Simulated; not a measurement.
Planning a run of the program on CaSnO3 (R-3). The input:

```yaml
crystal:
  lattice:
    - [2.7435189152, 1.5839713842, 5.0955018022]
    - [-2.7435189152, 1.5839713842, 5.0955018022]
    - [0.0, -3.1679427685, 5.0955018022]
  atoms:
    - { symbol: Ca, position: [0.633, 0.633, 0.633] }
    - { symbol: Ca, position: [0.367, 0.367, 0.367] }
    - { symbol: Sn, position: [0.8447, 0.8447, 0.8447] }
    - { symbol: Sn, position: [0.1553, 0.1553, 0.1553] }
    - { symbol: O, position: [0.8, 0.04, 0.447] }
    - { symbol: O, position: [0.04, 0.447, 0.8] }
    - { symbol: O, position: [0.447, 0.8, 0.04] }
    - { symbol: O, position: [0.2, 0.96, 0.553] }
    - { symbol: O, position: [0.96, 0.553, 0.2] }
    - { symbol: O, position: [0.553, 0.2, 0.96] }
kpoints:
  mp_grid: { grid: [4, 4, 4] }
hamiltonian:
  xc: lda
scf:
  occupations: { method: fixed }
gw:
  n_empty_bands: 853
  ecut_chi: 200.0
  qp_bands: [v3, c3]
  qp_kpoints: band_edges
  screening: { model: contour_deformation }
```

```sh
dft run input.yaml --threads 3 --pin off --max-ram 64512MiB --backend cuda --events-out ev --progress --plain --runs-dir out --devices 1 --max-vram 24GiB  # rebuilt from the run's record
```

**Question.** How long will it take on 1 × NVIDIA H100 80GB HBM3 (shared by 3 runs) with 3 threads of AMD EPYC 7R13 (Zen 3), shared host, and how much memory?

It took 86 s; on shared hardware allow 43 s to 2.9 min. Peak host memory was 3.5 GiB. The sizes that set the cost: 2579 plane waves a state, 14 irreducible k points, 895 bands summed, 851 plane waves in the screening and 7 SCF cycles.

The screening grows as filled bands × empty bands × pairs of k points, times the square of the screening basis for the matrix.

[Paths, hosts, dates, memory and timing lines, banners, echoed tables and standing remarks are left out of the program output.]

[Logs are printed without paths, hosts, clocks, repeated set-up lines and the standing remarks that a program may print on its own settings, such as how far it seeks lower states.]

[Runs of the session that timed out or met a known fault of the program may be left out.]

[Cells called generated may have been cut or substituted from an entry of the Crystallography Open Database or the Materials Project.]

[Hosts, paths, dates, database ids (printed as entryN), source tags and the programs' standing remarks are cut or masked in the printed files.]
